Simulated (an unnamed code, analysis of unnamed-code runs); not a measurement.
# Charge state +1 of V_P in AlP (F-43m), part 2 of 2

One charge state (+1) of a vacancy in AlP (F-43m), run in a cell of 64 host atoms with 1 P taken out.

unnamed code; plane-wave PAW DFT, PBE; relaxation and single points of a defect supercell at fixed charge in a uniform background.

So far: The structure; Relaxation, PBE.

## Step 3: Single point

Level of this step: plane-wave PAW DFT, PBE; single point of a charged defect supercell on the structure relaxed with PBE (unnamed code).

This run also reports how far each state near the gap is spread.

File qp1.point/input.yaml:

```yaml
crystal:
  checkpoint: "../qp1.relax_smeared.run"
  host: checkpoint
total_charge: 1
basis:
  ecutwfc: 420
  xc_grid: 2
hamiltonian:
  xc: pbe
kpoints:
  mp_grid: { grid: [1, 1, 1] }
scf:
  occupations: { method: fermi_dirac, width: 0.01 }
  max_iter: 80
output:
  forces: true
  eigenvalues: true
  charged_corrections:
    epsilon: 8.12
    static_epsilon: 10.38
    defect_position: [0.375, 0.375, 0.375]
  eigenstates: { localisation: true }
  populations: true
  band_densities: [{ bands: [v1, v1] }, { bands: [c1, c1] }]
  write_density: true
  write_potential: true
  volumetric_format: npy
checkpoint:
  read: "../qp1.relax_smeared.run"
  write: "../qp1.point.run"
  compress: false
  write_wavefunctions: false
  write_every: 100000
```

Command:

```sh
> dft run input.yaml --threads 4 --pin off --max-ram 7536MiB --backend cpu --events-out ev --progress --plain --runs-dir out
```

Numbers of over 12 decimals in the logs are rounded to 6 here.

Output:

```text
[...]
Warning: the atoms were moved onto the symmetric positions of the space group found under crystal.symmetry.tolerance 1.0e-5 (fractional; [...]
Warning: checkpoint.read: the run can stay near the saved state's solution: 44 site(s) moved relative to the saved geometry (max |Δs| = 3.504e-6 fractional); [...]
crystal.checkpoint: the structure is that of <dir>, a `relax` run, at its step 5: its result, under pbe at a charge of 1 e; 63 atoms read, 0 with a starting moment; crystal.structure_sha256 for this input is
[...]
Crystal: 63 atoms, lattice volume = 1336.253 Å³
Basis set: ecut = 420 eV, 26001 PW (Γ), exchange–correlation on 150×150×150 points (8 copies of the dense FFT grid, shifted against one another)
Bands: 188, of which v1, the nominal top of the filled ones, is band 125 counted from 1 (124 counted from 0)
Symmetry: 2 space group operations
[...]
k-points: 1
[...]
iter 1 solved again at ethr=3.27e-7 eV; its pass at ethr=3.10e-3 eV (dr2=8.16e-4 eV) is discarded
SCF iter   1: F=—  HF=-40665.935015 eV  |F-HF|=—  |Δ(HF+E_count)|=         —  Δρ=2.12e-6  dr2=7.43e-8  ethr=3.27e-7  ⟨swp⟩=15.0  Hψ=2180  notcnv=0  defer=5
eigensolver tolerance schedule: the retry pair's looser diagonalisation over-reported the residual by 10984.85 of it (diagonalisation noise at an unbounded share of the residual, at the tolerance the schedule requests for it); [...]
[...]
SCF iter   2: F=—  HF=-40665.934443 eV  |F-HF|=—  |Δ(HF+E_count)|=   5.72e-4  Δρ=1.06e-6  dr2=1.86e-8  ethr=2.97e-11  ⟨swp⟩=70.0  Hψ=2748  notcnv=0
SCF iter   3: F=-40665.934444 eV  HF=-40665.934443 eV  |F-HF|=4.04e-9  |Δ(HF+E_count)|=   4.55e-9  Δρ=7.14e-7  dr2=8.45e-9  ethr=7.46e-12  ⟨swp⟩=7.0  Hψ=922  notcnv=0
SCF 1 converged in 3 iterations: F = -40665.934444 eV  dr2 = 8.45e-9
[...]
SCF converged after 3 iterations
Free energy (F): -40665.934444 eV
[...]
Internal energy: -40665.934444 eV  (E = F + TS)
E sigma→0 (E₀):  -40665.934444 eV
Fermi energy:    5.481166 eV
[...]
--- Forces (eV/Å), atoms counted from 1 ---
  atom   1  Al     0.00029475     0.00027637    -0.00027637
  atom   2  Al     0.00006387    -0.00032509     0.00032509
  [... 2 atoms left out ...]
  atom   5  P     -0.00022525     0.00019442     0.00018648
  [... 5 atoms left out ...]
  atom  11  Al    -0.00149352     0.00100435     0.00153539
  [... 1 atom left out ...]
  atom  13  P     -0.00011655     0.00007799     0.00008599
  atom  14  P     -0.00014102     0.00028815     0.00011422
  [... 3 atoms left out ...]
  atom  18  Al    -0.00149352    -0.00153539    -0.00100435
  [... 1 atom left out ...]
  atom  20  P     -0.00011655    -0.00008599    -0.00007799
  [... 9 atoms left out ...]
  atom  30  P      0.00018188     0.00029990    -0.00029990
  [... 2 atoms left out ...]
  atom  33  Al     0.00094918    -0.00089115     0.00089115
  [... 11 atoms left out ...]
  atom  45  P      0.00025255     0.00017532    -0.00003486
  [... 10 atoms left out ...]
  atom  56  Al     0.00190691     0.00151034    -0.00151034
  [... 7 atoms left out ...]
  max |Σ_I F_I| component: 4.51e-6 eV/Å
--- Charged-cell corrections in eV (Makov–Payne, q = +1.000 e, ε = 8.120 of the electrons, 10.380 with the ions) ---
[...]
E_corr1          = +0.228406  (monopole, q²α_M/2εL)
  F Makov-Payne    = n/a  (the rows are of the electrons' constant alone; dft place-levels tells what screens the charge)
[...]
--- Band table (eV) ---
[...]
--- Löwdin populations: 63 sites ---
  site symbol       q [e]
     0     Al      2.5742
     1     Al      2.5761
  [... 2 atoms left out ...]
     4      P      5.3247
  [... 5 atoms left out ...]
    10     Al      2.6561
  [... 1 atom left out ...]
    12      P      5.3247
    13      P      5.3247
  [... 3 atoms left out ...]
    17     Al      2.6561
  [... 1 atom left out ...]
    19      P      5.3247
  [... 9 atoms left out ...]
    29      P      5.3247
  [... 2 atoms left out ...]
    32     Al      2.6557
  [... 11 atoms left out ...]
    44      P      5.3247
  [... 10 atoms left out ...]
    55     Al      2.6564
  [... 7 atoms left out ...]
  spilling = 0.007207 (of n_electrons = 250.000000)
--- Band densities, each state counted as filled ---
  window                                       electrons  max residual (eV)  cut levels
  bands: [v1, v1]                               2.000000             1.1e-9           1
  bands: [c1, c1]                               2.000000             1.8e-4           1
```

Wall time 12 s (4 threads of Intel Xeon Platinum 8488C (Sapphire Rapids), shared host); peak memory 1.1 GiB.

In the SCF lines HF is the Harris–Foulkes energy and dr2 the Hartree energy of the density residual, in eV; the loop may stop once dr2 is under the threshold and the program's other checks hold. Hψ counts applications of the Hamiltonian.

States next to the filling edge at the first k-point, on the run's own zero (eigenstates.tsv). The participation number counts the atoms that a state is spread over, of 63; bands count from 0.

```tsv
spin	band	energy (eV)	occupation	participation	largest share on	share
both	119	3.959	2.00	19.8	P63	0.13
both	120	3.959	2.00	20.9	P63	0.13
both	121	4.313	2.00	11.3	Al56	0.14
both	122	4.596	2.00	45.3	P39	0.04
both	123	4.597	2.00	45.4	P15	0.04
both	124	4.597	2.00	45.1	P39	0.04
both	125	6.362	0.00	58.3	Al2	0.02
both	126	6.362	0.00	58.3	Al3	0.02
both	127	6.429	0.00	57.7	Al1	0.02
both	128	6.794	0.00	8.0	Al33	0.31
both	129	6.794	0.00	8.8	Al11	0.22
```

Under PBE at the zone centre alone, the highest filled state is spread over 45 of 63 atoms, and the lowest empty one, 1.77 eV above it, is spread over 58 of 63 atoms.

Valence electrons by atom (Löwdin), nearest atoms first, with the excess over far atoms of the same element, which can also hold differences between inequivalent host sites (the log counts sites from 0):

```tsv
atom	distance from the centre (Å)	electrons	excess
Al11	2.37	2.656	0.077
Al56	2.38	2.656	0.077
Al18	2.38	2.656	0.077
Al33	2.38	2.656	0.077
P13	3.86	5.325	-0.016
P14	3.86	5.325	-0.016
P5	3.86	5.325	-0.016
P30	3.86	5.325	-0.016
```

Smooth density of the highest filled band in the ac plane at fractional y = 0.375, through the centre, with atoms of P within 0.45 Å of it.

Ten steps, logarithmic in the rise over the least value, from '0' (0.00 × 1e-2 Å⁻³) to '9' (1.14 × 1e-2 Å⁻³), each cell a mean:
```
2112332257898874223321134566554
3210002478999986410001245666665
4210003579977997520001246753665
4210002579989987420001246765665
3211111468999986311111235666665
2123443246788763234432123455543
1246776422455422577753211222221
3456898641122124789865431111112
5775688742100135788557653100013
6898666643101134666689753000013
5788765543212234566788742122212
2566655543322344555666423455542
3233334443322334443332246788876
5311122333211233322111368999998
6410012222100122211002479986998
6410012222100122221002468998998
5212223333222233332221357899987
2345444443322344444454235677765
4677765543222334556777631344431
5899766543211234566799752011113
6787477642100135676478753100013
4665798742100125789756542100012
2356888631233214688864321111111
1135665324566542456653112333332
```
Columns run along a (11.0 Å), rows up along c (11.0 Å). Atoms in or near the plane, at fractional coordinates: P at (0.13, 0.13), P at (0.13, 0.62), P at (0.38, 0.87), P at (0.62, 0.13), P at (0.88, 0.37), P at (0.62, 0.62), P at (0.88, 0.87).

Smooth density of the lowest empty band in the ac plane at fractional y = 0.375, through the centre, with atoms of P within 0.45 Å of it.

Ten steps, logarithmic in the rise over the least value, from '_' (0.00 × 1e-3 Å⁻³) to '@' (5.09 × 1e-3 Å⁻³), each cell a mean:
```
##%%%%@@@@@@%%##****##%%%%##**####%%@@@@@@%%%%##**##%%%%%%****
%%@@@@@@@@@@@@%%%%****####**##%%@@@@@@@@@@@@@@%%##****##****##
@@@@@@@@@@@@@@@@%%%%**--==##%%@@@@@@@@@@@@@@@@@@%%##==--++##%%
@@@@@@@@@@@@@@@@%%##**++++**##%%@@@@@@@@@@@@@@%%%%##++++++##%%
%%%%@@@@@@@@@@%%##****%%##****##%%@@@@@@@@@@%%##****##%%##****
**##%%%%%%%%####**##%%%%%%%%##**##%%%%%%%%%%##****##%%%%%%##**
++==**##%%**==++##%%@@@@@@@@%%##++++##%%##++==**##%%@@@@@@%%##
##++**####**++**%%@@@@@@@@@@@@%%**++**%%##++++##%%@@@@@@@@@@%%
%%##%%**==####%%%%@@@@@@@@@@@@%%%%##**==**%%##%%@@@@@@@@@@@@@@
%%####******####%%@@@@@@@@@@@@%%####******####%%@@@@@@@@@@@@@@
**==++##%%**--++##%%%%@@@@%%%%##++--**%%##====##%%@@@@@@@@@@%%
**++##%%%%##++++**############++++**##%%%%**++**##%%@@@@@@%%##
##%%%%@@@@%%%%**++==++++++++==++##%%%%@@@@%%%%##**##%%%%%%##**
%%@@@@@@@@@@%%##**--::::::::==**%%%%@@@@@@@@@@%%##****##****##
@@@@@@@@@@@@@@%%**==..____..==**%%@@@@@@@@@@@@@@%%##++--++##%%
@@@@@@@@@@@@%%%%**==..____..==**%%@@@@@@@@@@@@%%%%##++++++##%%
%%%%@@@@@@@@%%##++----------==**##%%@@@@@@@@%%##****##%%##**##
**##%%%%%%%%##**++++********++++**##%%%%%%%%##****##%%@@%%##**
**==**##%%**====**##%%%%%%%%##**====##%%##++==**%%@@@@@@@@%%%%
##++++####**++**%%%%@@@@@@@@%%%%**++**####++++##%%@@@@@@@@@@%%
%%####++==####%%%%@@@@@@@@@@@@%%%%##**==**%%##%%@@@@@@@@@@@@@@
%%######****####%%@@@@@@@@@@@@%%####****######%%@@@@@@@@@@@@@@
**--++##%%**--**##%%@@@@@@@@%%##++--**%%##====##%%@@@@@@@@@@%%
++++##%%%%##**++**%%%%@@@@%%##**++**##%%%%**++**##%%@@@@@@%%##
```
Columns run along a (11.0 Å), rows up along c (11.0 Å). Atoms in or near the plane, at fractional coordinates: P at (0.13, 0.13), P at (0.13, 0.62), P at (0.38, 0.87), P at (0.62, 0.13), P at (0.88, 0.37), P at (0.62, 0.62), P at (0.88, 0.87).

Electrostatic potential energy in the ac plane at fractional y = 0.375, through the centre, with atoms of P within 0.45 Å of it. With pseudopotentials it is smooth inside the atoms' cores, unlike the true potential.

Values in eV, 13 rows by 16 columns, each cell a mean:
```
  7   8   8   7   5  -6 -11   4   7   8   8   7   5  -6 -11   4
  8   8   9   8   2 -42 -53  -7   8   8   9   8   2 -42 -53  -7
  7   8   8   7   5  -8 -13   3   7   8   8   7   5  -8 -13   3
  6   2   0   5   7   8   8   7   6   2   0   5   7   8   8   7
  3 -36 -49  -6   8   8   8   8   2 -39 -47  -4   8   8   8   8
  5 -19 -28  -1   7   8   8   7   4 -21 -27   1   7   8   8   8
  6   7   7   6   6   8   8   6   6   7   7   7   6   5   5   6
  8   8   8   8   8   8   9   8   7   8   8   8   4 -29 -38  -2
  8   8   8   8   8   9   9   8   8   8   8   8   3 -30 -40  -3
  6   7   7   6   6   8   8   6   6   7   7   7   6   5   4   6
  5 -18 -27   0   7   8   8   7   4 -19 -26   1   7   8   8   8
  3 -37 -50  -7   8   8   8   8   2 -40 -48  -5   8   8   8   8
  6   1  -1   5   7   8   8   7   6   1  -1   5   7   8   8   7
```
Columns run along a (11.0 Å; values clipped at the 3rd and 97th percentile), rows up along c (11.0 Å). Atoms in or near the plane, at fractional coordinates: P at (0.13, 0.13), P at (0.13, 0.62), P at (0.38, 0.87), P at (0.62, 0.13), P at (0.88, 0.37), P at (0.62, 0.62), P at (0.88, 0.87).

From the caveats of place-levels on the PBE run of this state at the zone centre alone, each cut to its opening words:

- charge +1: it parts from the run at its places by a charge that spreads by about 4.8 Å along one vector (1.9 Å or more is wide), by its potential at epsilon 8.12, taken [...]
- charge +1: its only k-point is the zone centre, where a defect's energies can be off by tenths of an eV or more

## Step 4: Summary of results

| Item | Value |
| --- | --- |
| charge | +1 |
| total moment | none, the run has no spin polarisation |
| energy gained in the first finished relaxation of this state as set up | 0.92 eV, from the randomly displaced start |
| largest displacement from the ideal sites | 0.03 Å |
| atoms nearest to the centre | Al 2.37, Al 2.38, Al 2.38, Al 2.38, P 3.86, P 3.86, P 3.86, P 3.86, P 3.87, P 3.87, P 3.87, P 3.87, P 3.87, P 3.87 Å |
| highest filled state at the first k-point | spread over 45 of 63 atoms |
| lowest empty state at the first k-point | 1.77 eV above it, spread over 58 of 63 atoms |

In words: At charge +1 the cell relaxes by 0.92 eV from its start (a figure that depends in part on that start) in its first finished relaxation; after the last one (PBE) atoms stand up to 0.03 Å from the ideal sites; at the first k-point the highest filled state is spread over 45 of 63 atoms and the lowest empty one lies 1.77 eV above it. place-levels (PBE) holds charge +1 at 0 μB, and puts (+1/0) at 1.49 eV above the valence top, with a gap of 1.63 eV. The energy fell by 0.916 eV from the randomly displaced start; against the sites as typed, P52 ends farthest off, by 0.03 Å, once the mean shift is taken out. Against a neutral run at the same places, place-levels reads the difference in charge as wide (4.80 Å where it is widest against the cell, wide from 1.91 Å); the carrier so read can be that of either run. Limits: sampling at the zone centre alone can move energies of charged and open-shell states by tenths of an eV or more in cells of this size; PBE makes the gap too small and tends to spread out bound carriers.

[Logs are printed without paths, hosts, clocks, repeated set-up lines and the standing remarks that a program may print on its own settings, such as how far it seeks lower states.]

[Hosts, paths, dates, database ids (printed as entryN), source tags and the programs' standing remarks are cut or masked in the printed files.]

[A defect's name tells the site on which it was built; relaxed atoms can leave that site.]

[For some hosts the program warned that the k-mesh of the response run may be too coarse for force constants and the static dielectric constant; such warnings are not shown here.]
